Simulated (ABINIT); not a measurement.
# BaTe (Fm-3m): G0W0 with ABINIT, start to end

How does a plane-wave GW calculation on BaTe (Fm-3m) run from the first input to the gap?

Method: PBE and many-body steps on it, plane waves, in ABINIT 10.8.3.

Report form: the programs' logs are mostly left out.

The database entry behind the starting cell differs from later determinations by our own check (about 0.2 % short), so it need not match the best structure at ambient conditions.

### 1. Starting point

Symmetry: Fm-3m, No. 225, cubic system. Conventional cell: a = 6.986 Å, b = 6.986 Å, c = 6.986 Å, α = 90.00°, β = 90.00°, γ = 90.00°. Nearest to Ba lie 6 Te at 3.49 Å. Te has 6 Ba at 3.49 Å nearest. Farther neighbours and most contacts between anions are not listed.

The cell and positions come from the Crystallography Open Database and are kept as given unless a step says otherwise.

### 2. Ground state

This step: ABINIT 10.8.3; DFT, PBE with spin-orbit coupling, plane waves, norm-conserving pseudopotentials.

The ground-state density comes first.

run.abi reads:

```
acell 3*1.0 Angstrom
rprim 
  -0.000000000000 3.493000000000 3.493000000000
  3.493000000000 -0.000000000000 3.493000000000
  3.493000000000 3.493000000000 -0.000000000000
ntypat 2
znucl 56 52
natom 2
typat 1 2
xred 
  0.000000000000 0.000000000000 0.000000000000
  0.500000000000 0.500000000000 0.500000000000
pp_dirpath "pseudos"
pseudos "Ba.upf, Te.upf"
ecut 39
nspinor 2
ngkpt 4 4 4
nshiftk 1
shiftk 0 0 0
kptopt 1
chksymbreak 0
nband 44
occopt 1
tolvrs 1e-10
nstep 60
prtwf 0
optforces 0
optstress 0
indata_prefix "in"
outdata_prefix "out"
tmpdata_prefix "tmp"
```

Run with:

```sh
OMP_NUM_THREADS=1 mpirun -n 4 abinit run.abi > log
```

The job ended after 74 s (4 MPI ranks of Intel Xeon Platinum 8375C at 2.90GHz (Ice Lake), shared host; peak memory 0.52 GiB).

This step gave:

| Item | Value |
| --- | --- |
| total energy | -8417.4602 eV |
| gap | 1.261 eV |
| k of the valence top | 0, 0, 0 |
| k of the conduction bottom | 0.5, 0.5, 0 |
| least direct gap | 1.630 eV |

The gap is indirect, with the least direct gap 0.37 eV higher.

### 3. Bands along the symmetry lines

Levels along a band path, at the cheap level, show where the edges lie and whether the meshes to come will hold them.

run.abi reads:

```
acell 3*1.0 Angstrom
rprim 
  -0.000000000000 3.493000000000 3.493000000000
  3.493000000000 -0.000000000000 3.493000000000
  3.493000000000 3.493000000000 -0.000000000000
ntypat 2
znucl 56 52
natom 2
typat 1 2
xred 
  0.000000000000 0.000000000000 0.000000000000
  0.500000000000 0.500000000000 0.500000000000
pp_dirpath "pseudos"
pseudos "Ba.upf, Te.upf"
ecut 39
nspinor 2
iscf -2
irdden 1
kptopt 0
nkpt 26
kpt 
  0.00000000 0.00000000 0.00000000
  0.12500000 0.00000000 0.12500000
  0.25000000 0.00000000 0.25000000
  0.37500000 0.00000000 0.37500000
  0.50000000 0.00000000 0.50000000
  0.53125000 0.06250000 0.53125000
  0.56250000 0.12500000 0.56250000
  0.59375000 0.18750000 0.59375000
  0.62500000 0.25000000 0.62500000
  0.37500000 0.37500000 0.75000000
  0.28125000 0.28125000 0.56250000
  0.18750000 0.18750000 0.37500000
  0.09375000 0.09375000 0.18750000
  0.00000000 0.00000000 0.00000000
  0.12500000 0.12500000 0.12500000
  0.25000000 0.25000000 0.25000000
  0.37500000 0.37500000 0.37500000
  0.50000000 0.50000000 0.50000000
  0.50000000 0.43750000 0.56250000
  0.50000000 0.37500000 0.62500000
  0.50000000 0.31250000 0.68750000
  0.50000000 0.25000000 0.75000000
  0.50000000 0.18750000 0.68750000
  0.50000000 0.12500000 0.62500000
  0.50000000 0.06250000 0.56250000
  0.50000000 0.00000000 0.50000000
istwfk *1
nband 50
nbdbuf 6
tolwfr 1e-08
nstep 40
prtwf 0
prtvol 0
indata_prefix "in"
outdata_prefix "out"
tmpdata_prefix "tmp"
```

Run time: 2 min. Hardware: 4 MPI ranks; peak memory 0.64 GiB.

Numbers from this step:

| Property | Result |
| --- | --- |
| gap | 1.261 eV |
| k of the valence top | 0, 0, 0 |
| k of the conduction bottom | 0.5, 0, 0.5 |
| least direct gap | 1.630 eV |

The gap is 1.261 eV, as in the run before at this level.

Electronic bands along the path, in eV, zero at the top of the highest filled band:

```csv
point,band 31,band 32,band 33,band 34,band 35,band 36,band 37,band 38
Γ,0.00,0.00,0.00,0.00,2.66,2.66,2.66,2.66
halfway,-0.80,-0.80,-0.32,-0.32,1.82,1.82,3.53,3.53
X,-0.88,-0.88,-0.37,-0.37,1.26,1.26,4.20,4.20
halfway,-1.05,-1.05,-0.60,-0.60,1.58,1.58,4.52,4.52
U,-1.27,-1.27,-0.94,-0.94,2.31,2.31,4.74,4.74
jump to K,-1.27,-1.27,-0.94,-0.94,2.31,2.31,4.74,4.74
halfway,-1.21,-1.21,-0.72,-0.72,3.09,3.09,3.34,3.34
Γ,0.00,0.00,0.00,0.00,2.66,2.66,2.66,2.66
halfway,-1.05,-1.05,-0.73,-0.73,2.86,2.86,3.39,3.39
L,-1.55,-1.55,-1.21,-1.21,3.92,3.92,4.49,4.49
halfway,-1.40,-1.40,-1.11,-1.11,3.43,3.43,3.72,3.72
W,-1.15,-1.15,-1.10,-1.10,3.19,3.19,3.32,3.32
halfway,-1.14,-1.14,-0.76,-0.76,1.89,1.89,4.40,4.40
X,-0.88,-0.88,-0.37,-0.37,1.26,1.26,4.20,4.20
```

### 4. Empty states on the mesh, 2×2×2 mesh, 126 bands

The sums over transitions need many empty states on a uniform mesh; this step solves for them.

run.abi reads:

```
acell 3*1.0 Angstrom
rprim 
  -0.000000000000 3.493000000000 3.493000000000
  3.493000000000 -0.000000000000 3.493000000000
  3.493000000000 3.493000000000 -0.000000000000
ntypat 2
znucl 56 52
natom 2
typat 1 2
xred 
  0.000000000000 0.000000000000 0.000000000000
  0.500000000000 0.500000000000 0.500000000000
pp_dirpath "pseudos"
pseudos "Ba.upf, Te.upf"
ecut 39
nspinor 2
ngkpt 2 2 2
nshiftk 1
shiftk 0 0 0
kptopt 1
chksymbreak 0
iscf -2
irdden 1
istwfk *1
nband 126
nbdbuf 10
tolwfr 1e-09
nstep 60
prtvol 0
indata_prefix "in"
outdata_prefix "out"
tmpdata_prefix "tmp"
```

Run with:

```sh
OMP_NUM_THREADS=1 mpirun -n 3 abinit run.abi > log
```

Run time: 81 s. Hardware: 3 MPI ranks; peak memory 0.4 GiB; 4 min of CPU time.

This step gave:

| Quantity | Value |
| --- | --- |
| gap | 1.261 eV |
| k of the valence top | 0, 0, 0 |
| k of the conduction bottom | 0.5, 0.5, 0 |
| least direct gap | 1.630 eV |
| k points computed | 3 |
| lowest point of the top converged band, above the valence top | 28.82 eV |

On this mesh the gap is 1.261 eV.

### 5. Screening, 2×2×2 mesh, 116 bands, screening to 98 eV

The RPA dielectric matrix is built and inverted for each q.

This step: RPA screening on PBE with spin-orbit coupling, plane waves, norm-conserving pseudopotentials.

Changes to run.abi since step 4:

```diff
@@ -21,10 +21,11 @@
 chksymbreak 0
-iscf -2
-irdden 1
 istwfk *1
-nband 126
-nbdbuf 10
-tolwfr 1e-09
-nstep 60
-prtvol 0
+occopt 1
+irdwfk 1
+optdriver 3
+nband 116
+ecuteps 3.6
+inclvkb 0
+awtr 1
+symchi 1
 indata_prefix "in"
```

Run with:

```sh
OMP_NUM_THREADS=1 mpirun -n 4 abinit run.abi > log
```

The job ended after 19 s (4 MPI ranks; peak memory 1.5 GiB; 77 s of CPU time).

This step gave:

| Quantity | Value |
| --- | --- |
| ε∞ with local fields, on this mesh, along the program's q direction | 13.20 |
| the same without local fields | 16.03 |
| plasma frequency | 23.45 eV |
| plane waves in the screening matrix | 169 |

Local fields lower ε∞ by 18 %. On a Γ-centred mesh this coarse the value itself is usually too large, while a short band sum pulls it down.

### 6. Self-energy, 2×2×2 mesh, 116 bands, screening to 98 eV

The self-energy is evaluated for the states that the input lists, and the levels follow from it, in one-shot runs by the linearised quasiparticle equation.

This step: G0W0 on PBE with spin-orbit coupling, plane waves, norm-conserving pseudopotentials.

Changes to run.abi since step 5:

```diff
@@ -24,8 +24,17 @@
 irdwfk 1
-optdriver 3
+optdriver 4
 nband 116
+gwcalctyp 0
+ecutsigx 39
+symsigma 0
+nkptgw 2
+kptgw 
+  0.0000000000 0.0000000000 0.0000000000
+  0.5000000000 0.5000000000 0.0000000000
+bdgw 
+  31 38
+  31 38
 ecuteps 3.6
-inclvkb 0
-awtr 1
-symchi 1
+irdscr 1
+ppmodel 1
 indata_prefix "in"
```

It took 29 s on 4 MPI ranks; peak memory 1.6 GiB.

Numbers from this step:

| Quantity | Value |
| --- | --- |
| G0W0 gap on the points computed | 1.718 eV |
| starting gap on the mesh | 1.261 eV |
| k of the valence top | 0, 0, 0 |
| k of the conduction bottom | 0.5, 0.5, 0 |
| Z at the valence top | 0.811 |
| Z at the conduction bottom | 0.819 |
| least direct G0W0 gap on the computed points | 2.161 eV |

The gap on the mesh goes from 1.26 eV to 1.72 eV, a correction of +0.46 eV.

Limits: finite bands, cutoff and mesh; screening head approximate; coarse k mesh. v1 is the top filled band, c1 the lowest empty one. The levels before and after the correction (eV, zero at the valence-band top of each column):

```csv
,conduction bottom,valence top
Kohn-Sham,1.26,0.00
G0W0,1.72,0.00
```

```csv
,level,energy (eV)
Kohn-Sham,Γ v3,0.000
Kohn-Sham,Γ v2-v1,0.000
Kohn-Sham,Γ c1-c3,2.655
Kohn-Sham,(0.5 0.5 0) v3,-0.883
Kohn-Sham,(0.5 0.5 0) v2-v1,-0.369
Kohn-Sham,(0.5 0.5 0) c1-c2,1.261
Kohn-Sham,(0.5 0.5 0) c3,4.201
G0W0,Γ v3,-0.005
G0W0,Γ v2-v1,0.000
G0W0,Γ c1-c3,3.368
G0W0,(0.5 0.5 0) v3,-0.992
G0W0,(0.5 0.5 0) v2-v1,-0.443
G0W0,(0.5 0.5 0) c1-c2,1.718
G0W0,(0.5 0.5 0) c3,5.307
```

### 7. Where the time went

Times are wall times on the hardware named with each run, good to a factor of about two.

```csv
step,time,share,memory (GiB)
ground state,74 s,23 %,0.52
bands along the symmetry lines,2 min,37 %,0.64
empty states on the mesh,81 s,25 %,0.4
screening,19 s,6 %,1.5
self-energy,29 s,9 %,1.6
```

### 8. What came out

- PBE gap: 1.26 eV, indirect
- G0W0 gap on the mesh: 1.72 eV
- GW settings: 2×2×2 mesh, 116 bands, screening to 98 eV, Godby-Needs plasmon pole
- known limits: not at the basis limit; screening head approximate; coarse k mesh

G0W0 moves the gap on the mesh from 1.26 eV to 1.72 eV (+0.46 eV), with Z of 0.81 and 0.82 at the edges. Local fields lower the RPA ε∞ on this mesh from 16.03 to 13.20; a Γ-centred mesh this coarse tends to raise both, most where the direct gap is narrow, while a short band sum lowers them. Only 2 of the mesh's irreducible points were corrected, so a valley elsewhere could overtake. Bands and cutoff are finite, so the gap is not at the basis limit. The miss can reach some tenths of an eV and take either sign; the mesh is an error of its own. In the G0W0 run levels were corrected at 2 k points alone, so a gap called «on the mesh» is the least over those, and an edge elsewhere would be missed. The 2×2×2 mesh is coarse for this cell, which bears on the long-range parts of exchange and screening. The long-wavelength limit of the screening leaves out the non-local commutator, which shifts ε∞.

[Paths, hosts, dates, memory and timing lines, banners, echoed tables and standing remarks are left out of the program output.]

[Logs are printed without paths, hosts, clocks, repeated set-up lines and the standing remarks that a program may print on its own settings, such as how far it seeks lower states.]

[Runs of the session that timed out or met a known fault of the program may be left out.]

[Hosts, paths, dates, database ids (printed as entryN), source tags and the programs' standing remarks are cut or masked in the printed files.]

[G0W0 gaps are taken among the corrected bands and points alone; a level outside them can change the order at an edge.]

[Where the unnamed code stands beside ABINIT at settings called matched, ABINIT's density can come from a denser mesh and the files from another edition; pairs whose starting gaps differed by over 0.03 eV were left out, so agreement reads better than it is.]
